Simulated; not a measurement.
# Screening in Cs2SnBr6 (Fm-3m)

Aim: the electronic dielectric constant of Cs2SnBr6 (Fm-3m) by perturbation theory, a sum over states and the RPA step of G0W0.

Main program and level: unnamed code; linear response on LDA, plane waves, PAW.

**1. Set-up**

Symmetry: Fm-3m, No. 225, cubic system. The conventional cell has a = 10.827 Å, b = 10.827 Å, c = 10.827 Å, α = 90.00°, β = 90.00°, γ = 90.00°. Cs has 12 Br at 3.83 Å nearest. Nearest to Sn lie 6 Br at 2.61 Å. Nearest to Br lie 1 Sn at 2.61 Å and 4 Cs at 3.83 Å. Farther neighbours and most contacts between anions are not listed.

Geometry: measured lattice cell, ions relaxed with LDA; the structure entry is the Materials Project's. The runs that relaxed it are not among those shown. Spin-orbit coupling is left out unless a step names it. The default PAW set here is soft_2. Its files were made with PBE.

**2. Response to a homogeneous field**

ε∞ sets how strongly the crystal screens. Perturbation theory gives it with local fields and without a sum over empty bands.

This step: dielectric response by perturbation theory, LDA, plane waves, PAW.

Input file input.yaml:

```yaml
crystal:
  lattice:
    - [0.0, 5.41325, 5.41325]
    - [5.41325, 0.0, 5.41325]
    - [5.41325, 5.41325, 0.0]
  atoms:
    - { symbol: Cs, position: [0.75, 0.75, 0.75] }
    - { symbol: Cs, position: [0.25, 0.25, 0.25] }
    - { symbol: Sn, position: [0.0, 0.0, 0.0] }
    - { symbol: Br, position: [0.2414846498, 0.2414846498, 0.7585153502] }
    - { symbol: Br, position: [0.7585153502, 0.7585153502, 0.2414846498] }
    - { symbol: Br, position: [0.7585153502, 0.2414846498, 0.2414846498] }
    - { symbol: Br, position: [0.2414846498, 0.7585153502, 0.2414846498] }
    - { symbol: Br, position: [0.2414846498, 0.7585153502, 0.7585153502] }
    - { symbol: Br, position: [0.7585153502, 0.2414846498, 0.7585153502] }
kpoints:
  mp_grid: { grid: [4, 4, 4] }
hamiltonian:
  xc: lda
scf:
  occupations: { method: fixed }
dielectric: {}
```

Run with:

```console
> dft run input.yaml --threads 24 --pin off --max-ram 82944MiB --backend cuda --events-out ev --progress --plain --runs-dir out --devices 1 --max-vram 78GiB
```

Numbers of over 12 decimals in the logs are rounded to 6 here.

Log:

```text
GPUs: using 1 of 1 available (devices: 1).
Engine: dft, aarch64-unknown-linux-gnu
Pseudopotentials: kind: paw
Pseudopotential: Cs, paw, valence charge 9, recommended cutoff 420 eV (normal), Cs.paw
Pseudopotential: Sn, paw, valence charge 14, recommended cutoff 420 eV (normal), Sn.paw
Pseudopotential: Br, paw, valence charge 7, recommended cutoff 420 eV (normal), Br.paw
Functional definition: SPW92
  exchange = slater_x
  correlation = pw_c
[...]
Crystal: 9 atoms, lattice volume = 317.252 Å³
Basis set: ecut = 420 eV, 6183 PW (Γ), exchange–correlation on 108×108×108 points (8 copies of the dense FFT grid, shifted against one another)
Bands: 46, of which v1, the nominal top of the filled ones, is band 37 counted from 1 (36 counted from 0)
Symmetry: 48 space group operations
k-points: 13 of 64 (irreducible under 8 space group operations, time reversal used)
Non-local potential: Cs, projectors of the file, l = 0: 3, l = 1: 2, l = 2: 2, l = 3: 2
Non-local potential: Sn, projectors of the file, l = 0: 2, l = 1: 2, l = 2: 2, l = 3: 2
Non-local potential: Br, projectors of the file, l = 0: 2, l = 1: 2, l = 2: 2
PAW form: soft (Blöchl's): semilocal exchange-correlation on the pseudo side does not see the compensation charge
PAW frozen core: Cs, regenerated for the run's functional, and the local potential with it (the file was generated under x = pbe(κ = 0.804, μ = 0.219515), c = pbe(β = 0.066725))
PAW frozen core: Sn, regenerated for the run's functional, and the local potential with it (the file was generated under x = pbe(κ = 0.804, μ = 0.219515), c = pbe(β = 0.066725))
PAW frozen core: Br, regenerated for the run's functional, and the local potential with it (the file was generated under x = pbe(κ = 0.804, μ = 0.219515), c = pbe(β = 0.066725))
PAW one-centre angular grid: Cs, 194 points (default); XC on 64 Gauss nodes
PAW one-centre angular grid: Sn, 590 points (default); XC on 64 Gauss nodes
PAW one-centre angular grid: Br, 110 points (default); XC on 64 Gauss nodes
Initial density: superposition of atomic densities (neutral atoms: chi_scale 0, normalization atom), corrected by the library's trained network
Initial wavefunctions: pseudopotential atomic-orbital guess
[...]
Functional: x = slater, c = lda
SCF iter   1: F=—  HF=-33063.608571 eV  |F-HF|=—  |Δ(HF+E_count)|=         —  Δρ=4.54e-3  dr2=4.14e-2  ethr=1.77e-3  ⟨swp⟩=5.1  Hψ=2267  notcnv=0  defer=83
preconditioner: auto → Resta (q_TF=auto, 2.141 Å⁻¹)  ε∞=3.3  [insulator: Δε(μ)=1.169 eV  Ē_g=10.757 eV  n_scr=58 (ndim 8)  ℏωp=16.1 eV  f_vac=0.023  ε∞_Penn≈3.3]
SCF iter   2: F=—  HF=-33063.608459 eV  |F-HF|=—  |Δ(HF+E_count)|=   1.12e-4  Δρ=2.35e-3  dr2=1.30e-2  ethr=5.60e-5  ⟨swp⟩=3.1  Hψ=1243  notcnv=0  defer=89
[...]
SCF iter   9: F=-33063.606094 eV  HF=-33063.606094 eV  |F-HF|=7.28e-12  |Δ(HF+E_count)|=  4.22e-10  Δρ=1.01e-7  dr2=4.61e-11  ethr=1.00e-12  ⟨swp⟩=19.3  Hψ=3843  notcnv=0
SCF 1 converged in 9 iterations: F = -33063.606094 eV  dr2 = 4.61e-11
  greatest PAW one-centre occupation: 0.994 electrons in one spin orbital (limit 2), on the Sn atom at site 2 (counted from 0), in its partial waves of l = 2
the response reads at least the filled bands of the reference SCF and the lowest empty band at each k-point, and that SCF's band table does not vouch for those bands. The notice of the band table in this run's record says why
[...]
NSCF: frozen V_eff on 1 k-points
[...]
DFPT response loops at Γ: preconditioner auto → Resta (q_TF=auto, 2.141 Å⁻¹)  ε∞=7.0 (no band partly filled); β = 1.00, the filter's whole step (`scf.mixing.beta` (0.50) is not read by the response loops at its default; to damp them type it under 1.00, their step now; it binds the ground state too); Broyden in place of MSR1
── the response to a field inside a basis, on 4×4×4 k-points: an SCF that follows is theirs, and a resumed run solves both again ──
[...]
Bands: 38, of which v1, the nominal top of the filled ones, is band 37 counted from 1 (36 counted from 0)
k-points: 10 of 64 (irreducible under 12 space group operations)
[...]
Eigensolver: Dense (10 Hₖ)
SCF iter   1: F=—  HF=-33063.435257 eV  |F-HF|=—  |Δ(HF+E_count)|=         —  Δρ=1.95e-4  dr2=7.97e-5  ethr=1.00e-1
preconditioner: auto → Resta (q_TF=auto, 2.141 Å⁻¹)  ε∞=6.2  [insulator: Δε(μ)=1.398 eV  Ē_g=7.059 eV  n_scr=58 (ndim 8)  ℏωp=16.1 eV  f_vac=0.017  ε∞_Penn≈6.2]
SCF iter   2: F=—  HF=-33063.435266 eV  |F-HF|=—  |Δ(HF+E_count)|=   9.00e-6  Δρ=1.12e-4  dr2=2.94e-5  ethr=1.08e-7
SCF iter   3: F=—  HF=-33063.435272 eV  |F-HF|=—  |Δ(HF+E_count)|=   6.82e-6  Δρ=1.12e-5  dr2=4.50e-7  ethr=3.97e-8
SCF iter   4: F=-33063.435273 eV  HF=-33063.435273 eV  |F-HF|=1.72e-8  |Δ(HF+E_count)|=   1.82e-7  Δρ=3.75e-6  dr2=6.10e-8  ethr=6.08e-10
SCF 1 converged in 4 iterations: F = -33063.435273 eV  dr2 = 6.10e-8
[...]
DFPT response loops at Γ: preconditioner auto → Resta (q_TF=auto, 2.141 Å⁻¹)  ε∞=6.5 (no band partly filled); β = 1.00, the filter's whole step (`scf.mixing.beta` (0.50) is not read by the response loops at its default; to damp them type it under 1.00, their step now; it binds the ground state too); Broyden in place of MSR1
SCF converged after 9 iterations
Free energy (F): -33063.606094 eV
Harris-Foulkes:  -33063.606094 eV  (|F-HF|=7.28e-12)
Internal energy: -33063.606094 eV  (E = F + TS)
E sigma→0 (E₀):  -33063.606094 eV
Fermi energy:    2.636708 eV
--- Per-component energies (eV) ---
  E_band       = -384.480964
  E_kinetic    = 1276.704630
  E_local      = -3610.500941  (includes V_loc(G=0)·N_el)
  E_nonlocal   = 470.115677
  E_hartree    = 1471.565559
  E_xc         = -2290.075906
  E_vxc        = -979.222271  (∫ρ·V_xc dr)
  E_paw        = -26771.724997  (= ΣΔE_a)
  E_vpaw       = -484.709177  (= ΣTr[D̂ρ^β])
  E_aug_tail   = -0.000004  (compensation charges beyond the density's cutoff)
  E_ewald      = -3611.895190
  E_core_change = 2.205079  (= ΣΔE_core)
  E_smearing   = -0.000000  (= −TS)
  E_closure    = -0.000000  (closes the sum)
  Σ components = -33063.606094   (vs F -33063.606094, Δ=0.00e0)
--- Band table (eV; the first three rows and the last of 13) ---
  k-point 0: bands = [... 33 lower, 2.2288, 2.6367, 2.6367, 2.6367, 3.8442, 7.4108, 7.6772, 7.6772, ... 5 higher]
  k-point 1: bands = [... 33 lower, 2.2167, 2.4728, 2.4728, 2.5220, 4.3459, 7.5615, 7.9912, 8.2645, ... 5 higher]
  k-point 2: bands = [... 33 lower, 2.1841, 2.3436, 2.3836, 2.3836, 4.7998, 7.3378, 8.7246, 8.9351, ... 5 higher]
  k-point 12: bands = [... 33 lower, 1.9626, 2.0197, 2.3206, 2.3206, 5.0949, 8.3655, 8.7735, 8.7735, ... 5 higher]
--- Dielectric response (ions clamped): 3 representative field directions + reference, inside a basis on a mesh of 64 k-points (Σ response iterations 18) ---
  ε∞ (high-frequency dielectric tensor):
        3.654660     0.000000    -0.000000
        0.000000     3.654660     0.000000
       -0.000000     0.000000     3.654660
  Born effective charges Z* (e; rows j = field, columns β = displacement):
    site 0:
         1.35155   -0.00000    0.00000
        -0.00000    1.35155    0.00000
        -0.00000   -0.00000    1.35155
    site 1:
         1.35155   -0.00000   -0.00000
        -0.00000    1.35155   -0.00000
        -0.00000   -0.00000    1.35155
    site 2:
         3.41862   -0.00000   -0.00000
        -0.00000    3.41862   -0.00000
        -0.00000    0.00000    3.41862
    site 3:
        -0.73487    0.00000   -0.00000
        -0.00000   -0.73487    0.00000
        -0.00000    0.00000   -1.59112
    site 4:
        -0.73487    0.00000    0.00000
        -0.00000   -0.73487   -0.00000
         0.00000    0.00000   -1.59112
    site 5:
        -1.59112   -0.00000    0.00000
        -0.00000   -0.73487   -0.00000
        -0.00000    0.00000   -0.73487
    site 6:
        -0.73487   -0.00000    0.00000
         0.00000   -1.59112   -0.00000
         0.00000   -0.00000   -0.73487
    site 7:
        -1.59112   -0.00000    0.00000
        -0.00000   -0.73487   -0.00000
        -0.00000   -0.00000   -0.73487
    site 8:
        -0.73487    0.00000   -0.00000
         0.00000   -1.59112    0.00000
         0.00000    0.00000   -0.73487
  Z* charge neutrality: 5.601e-3 e pre-enforcement
  solved inside a basis spanned on kpoints, on 4×4×4 k-points, its susceptibility summed on 8×8×8: ε∞ is read to err by 1.9e-2, Z* by 2.0e-2 e (field_mesh: kpoints solves on kpoints); Z* is corrected for what the basis lacks
```

It took 7.9 s on 1 × NVIDIA GB200 (shared by 2 runs) with 24 threads of Arm Neoverse V2, shared host; peak memory 2 GiB.

In the SCF lines HF is the Harris–Foulkes energy and dr2 the Hartree energy of the density residual, in eV; the loop may stop once dr2 is under the threshold and the program's other checks hold. Hψ counts applications of the Hamiltonian.

Numbers from this step:

```yaml
stated_error_of_eps_infinity: 0.019
```

One over ε∞ averages 0.27, near the quarter of exact exchange in PBE0.

High-frequency dielectric tensor:

```
3.65 0.00 0.00
0.00 3.65 0.00
0.00 0.00 3.65
```

Born effective charge (e), principal values of the symmetric part by kind of site:

| atom | atoms with these values | low | middle | high | mean |
| --- | --- | --- | --- | --- | --- |
| Cs1 | 2 | 1.35 | 1.35 | 1.35 | 1.35 |
| Sn3 | 1 | 3.42 | 3.42 | 3.42 | 3.42 |
| Br4 | 6 | -1.59 | -0.73 | -0.73 | -1.02 |

In full for Cs1:

```
1.35 0.00 0.00
0.00 1.35 0.00
0.00 0.00 1.35
```

**3. Independent-particle spectrum**

The independent-particle spectrum shows where the oscillator strength lies, before excitons and local fields.

This step: independent-particle optics on LDA, plane waves, PAW.

input.yaml, as its differences from that of step 2:

```diff
@@ -21,2 +21,4 @@
   occupations: { method: fixed }
-dielectric: {}
+  n_extra_bands: 217
+output:
+  optics: { e_range: [0, 25], de: 0.1, sigma: 0.2 }
```

Log:

```text
[...]
GPUs: using 1 of 1 available (devices: 1).
[...]
Crystal: 9 atoms, lattice volume = 317.252 Å³
Basis set: ecut = 420 eV, 6183 PW (Γ)
Bands: 254, of which v1, the nominal top of the filled ones, is band 37 counted from 1 (36 counted from 0)
[... 1 set-up line as in the run before ...]
[...]
k-points: 8 of 64
[...]
SCF iter   1: F=—  HF=-33063.618028 eV  |F-HF|=—  |Δ(HF+E_count)|=         —  Δρ=4.36e-3  dr2=3.66e-2  ethr=1.77e-3  ⟨swp⟩=5.0  Hψ=7129  notcnv=0  defer=1716
[...]
SCF iter   6: F=—  HF=-33063.606100 eV  |F-HF|=—  |Δ(HF+E_count)|=   2.20e-4  Δρ=9.35e-6  dr2=5.38e-7  ethr=8.09e-9  ⟨swp⟩=2.0  Hψ=2161  notcnv=0  defer=1685
[...]
SCF iter   8: F=—  HF=-33063.606100 eV  |F-HF|=—  |Δ(HF+E_count)|=   1.43e-8  Δρ=1.95e-7  dr2=1.54e-10  ethr=2.74e-11  ⟨swp⟩=2.4  Hψ=592  notcnv=0  defer=1685
[...]
SCF iter  10: F=-33063.606100 eV  HF=-33063.606100 eV  |F-HF|=0.00e0  |Δ(HF+E_count)|=  7.28e-11  Δρ=1.59e-8  dr2=7.15e-13  ethr=1.00e-12  ⟨swp⟩=2.0  Hψ=2360  notcnv=0
SCF 1 converged in 10 iterations: F = -33063.606100 eV  dr2 = 7.15e-13
[...]
Optics k sum: 0 of 8 k-points
Optics k sum: 1 of 8 k-points
[...]
SCF converged after 10 iterations
[...]
k-point 7: bands = [... 33 lower, 1.9626, 2.0197, 2.3206, 2.3206, 5.0949, 8.3655, 8.7735, 8.7735, ... 21 higher]
```

It took 4.8 s on 1 × NVIDIA GB200 (shared by 2 runs) with 24 threads; peak memory 3.5 GiB; 27 s of CPU time.

Numbers from this step:

| Item | Value |
| --- | --- |
| ε∞ without local fields (xx, yy, zz) | 4.319, 4.319, 4.319 |
| electrons in the f-sum (xx, yy, zz) | 72.40, 72.40, 72.40 |
| bands in the explicit sum (the static value is completed to all bands) | 254 |

The sum gives ε∞ = 4.32 without local fields.

The ε₂, xx=yy=zz has structure finer than the step of the table below, so its rows give means over 0.5 eV, whole bins alone (the curve runs from 0 to 25 eV). Peaks (eV: height): 2.60: 1.29, 5.30: 5.39, 7.40: 5.72, 10.40: 3.69, 13.20: 3.04.

Independent particles, no local fields, Gaussian width 0.2 eV. ε₂, xx=yy=zz against photon energy; means over each step:

photon energy (eV), ε₂, xx=yy=zz and a bar:
```
      1.0       0.00 
      1.5       0.17 #
      2.0       0.83 #####
      2.5       1.19 #######
      3.0       0.90 #####
      3.5       0.26 #
      4.0       0.08 
      4.5       0.55 ###
      5.0       3.48 ###################
      5.5       4.61 #########################
      6.0       4.00 ######################
      6.5       5.13 ############################
      7.0       5.30 #############################
      7.5       5.43 ##############################
      8.0       4.26 ########################
      8.5       3.22 ##################
      9.0       2.73 ###############
      9.5       2.58 ##############
     10.0       3.28 ##################
     10.5       3.54 ####################
     11.0       2.59 ##############
     11.5       2.19 ############
     12.0       2.18 ############
     12.5       2.39 #############
     13.0       2.92 ################
     13.5       2.81 ################
     14.0       2.49 ##############
     14.5       2.00 ###########
     15.0       1.38 ########
     15.5       1.00 ######
     16.0       1.06 ######
     16.5       1.00 ######
     17.0       0.71 ####
     17.5       0.66 ####
     18.0       0.57 ###
     18.5       0.52 ###
     19.0       0.48 ###
     19.5       0.44 ##
     20.0       0.42 ##
     20.5       0.33 ##
     21.0       0.29 ##
     21.5       0.27 ##
     22.0       0.28 ##
     22.5       0.26 #
     23.0       0.32 ##
     23.5       0.28 ##
     24.0       0.22 #
     24.5       0.18 #
```

The loss function, xx=yy=zz has structure finer than the step of the table below, so its rows give means over 1 eV, whole bins alone (the curve runs from 0 to 25 eV). Peaks (eV: height): 20.5: 2.70, 23.3: 1.47.

Independent particles, no local fields, Gaussian width 0.2 eV. Table of loss function, xx=yy=zz by photon energy; means over each step:

| photon energy (eV) | loss function, xx=yy=zz |
| --- | --- |
| 1 | 3.4e-4 |
| 2 | 0.0323 |
| 3 | 0.0479 |
| 4 | 0.00538 |
| 5 | 0.0531 |
| 6 | 0.110 |
| 7 | 0.143 |
| 8 | 0.230 |
| 9 | 0.336 |
| 10 | 0.264 |
| 11 | 0.379 |
| 12 | 0.421 |
| 13 | 0.339 |
| 14 | 0.380 |
| 15 | 0.538 |
| 16 | 0.856 |
| 17 | 1.15 |
| 18 | 1.66 |
| 19 | 2.07 |
| 20 | 2.32 |
| 21 | 2.20 |
| 22 | 1.51 |
| 23 | 1.27 |
| 24 | 1.23 |

**4. RPA screening from the G0W0 run**

Now the one-shot GW correction: screening in the RPA, then the self-energy of the levels asked for.

This step: G0W0 on LDA, plane waves, PAW.

input.yaml, as its differences from that of step 3:

```diff
@@ -16,3 +16,3 @@
 kpoints:
-  mp_grid: { grid: [4, 4, 4] }
+  mp_grid: { grid: [2, 2, 2] }
 hamiltonian:
@@ -21,4 +21,7 @@
   occupations: { method: fixed }
-  n_extra_bands: 217
-output:
-  optics: { e_range: [0, 25], de: 0.1, sigma: 0.2 }
+gw:
+  n_empty_bands: 946
+  ecut_chi: 120.0
+  qp_bands: [v3, c3]
+  qp_kpoints: band_edges
+  screening: { model: contour_deformation }
```

Log:

```text
GPUs: using 1 of 1 available (devices: 1).
[...]
device memory: the entry about to start is reckoned to put 4.2 GiB on a device that reports 168.6 GiB free (of which the cap on the GPU budget leaves the run 78.0 GiB)
GPU FFT provider: cuFFT
GPU libraries: cuBLAS 13.8.1, cuFFT 12.4.0, cuSOLVER 12.3.2
GPU matrix products: emulated (plane waves: as basis.precision tells), large ones in fixed point in workspaces of 1.00 GiB
[...]
1    36      2.3982   -19.8460     2.4363   -16.4087  0.7476     1.3363     1.3973  root
[...]
2    37      2.6283   -20.0037     2.5296   -16.4289  0.7500     1.5115     1.5831  root
     2    38      5.0860   -12.8599    -3.3192   -17.1032  0.7719     6.0479     6.0101  root
     2    39      8.5197    -8.5580    -4.3002   -13.8409  0.7769     9.5593     9.5023  root
     2    40      8.5197    -8.5580    -4.3002   -13.8409  0.7769     9.5593     9.5023  root
[key lines of the parts left out:]
SCF converged after 7 iterations
Free energy (F): -33063.493923 eV
Fermi energy:    2.652272 eV
```

It took 3.9 s on 1 × NVIDIA GB200 (shared by 2 runs) with 24 threads; peak memory 2 GiB; 11 s of CPU time.

Numbers from this step:

- bands summed: 983
- RPA ε∞ on this mesh (eigenvalues): 4.100, 4.100, 4.100
- plane waves in the screening matrix: 941
- G0W0 gap on the mesh: 3.052 eV
- k of the valence top: 0, 0, 0
- k of the conduction bottom: 0, 0, 0
- starting gap on the mesh: 1.197 eV
- least direct G0W0 gap on the computed points: 3.052 eV

The gap on the mesh goes from 1.20 eV to 3.05 eV, a correction of +1.85 eV. Between the two edge states, bare exchange in place of the xc potential would open the gap by 7.43 eV, and correlation takes back 5.57 eV.

Mean over the mesh in bins of 0.25 1/Å. Static inverse dielectric function, diagonal against length of q+G:

| length of q+G (Å⁻¹) | static inverse dielectric function, diagonal |
| --- | --- |
| 0.54 | 0.362 |
| 0.82 | 0.412 |
| 0.97 | 0.458 |
| 1.27 | 0.526 |
| 1.47 | 0.592 |
| 1.74 | 0.645 |
| 2.01 | 0.708 |
| 2.21 | 0.746 |
| 2.47 | 0.790 |
| 2.71 | 0.82 |
| 2.98 | 0.849 |
| 3.25 | 0.874 |
| 3.51 | 0.894 |
| 3.76 | 0.911 |
| 3.98 | 0.925 |
| 4.25 | 0.940 |
| 4.52 | 0.952 |
| 4.75 | 0.961 |
| 5.00 | 0.969 |
| 5.25 | 0.976 |
| 5.49 | 0.981 |

**5. The values together**

Times are wall times on 1 × NVIDIA GB200 (shared by 2 runs) with 24 threads of Arm Neoverse V2, shared host, good to a factor of about two.

| method | mesh | ε∞, low | middle | high | mean | time |
| --- | --- | --- | --- | --- | --- | --- |
| perturbation theory (local fields and xc kernel) | 4×4×4 (response on 64 points) | 3.65 | 3.65 | 3.65 | 3.65 | 7.9 s |
| sum over states (no local fields) | 4×4×4 | 4.32 | 4.32 | 4.32 | 4.32 | 4.8 s |
| RPA with local fields, on the GW mesh | 2×2×2 | 4.10 | 4.10 | 4.10 | 4.10 | 3.9 s |

**6. Summary of results**

```
perturbation theory (local fields and xc kernel) : 3.65, 3.65, 3.65
sum over states (no local fields)                : 4.32, 4.32, 4.32
RPA with local fields, on the GW mesh            : 4.10, 4.10, 4.10
```

Mean Born effective charge: Cs1 1.35, Sn3 3.42, Br4 -1.02 e. Distinct peaks of the ε₂, xx=yy=zz stand at 2.6, 5.3, 7.4, 10.4 and 13.2 eV; the one at 7.4 eV is strongest. Distinct peaks of the loss function, xx=yy=zz stand at 20.5 and 23.3 eV; the one at 20.5 eV is strongest. The sum without local fields gives 4.32 in the mean against 3.65 by perturbation theory; local fields lower ε∞ and the xc kernel gives part of it back, though the sum also carries the error of its own mesh. The RPA values on the 2×2×2 mesh average 1.12 times those of perturbation theory (means 4.10 and 3.65). Without the xc kernel RPA should lie a little lower; it lies higher here. Perturbation theory sums its response on a denser mesh of its own, so the coarser sum of the GW run is the likely cause. LDA usually puts the gap too low, which tends to raise ε∞. Ions are clamped, so the lattice part of the static constant is not in these numbers.

[Paths, hosts, dates, memory and timing lines, banners, echoed tables and standing remarks are left out of the program output.]

[Logs are printed without paths, hosts, clocks, repeated set-up lines and the standing remarks that a program may print on its own settings, such as how far it seeks lower states.]

[Runs of the session that timed out or met a known fault of the program may be left out.]

[Cells called generated may have been cut or substituted from an entry of the Crystallography Open Database or the Materials Project.]

[Hosts, paths, dates, database ids (printed as entryN), source tags and the programs' standing remarks are cut or masked in the printed files.]
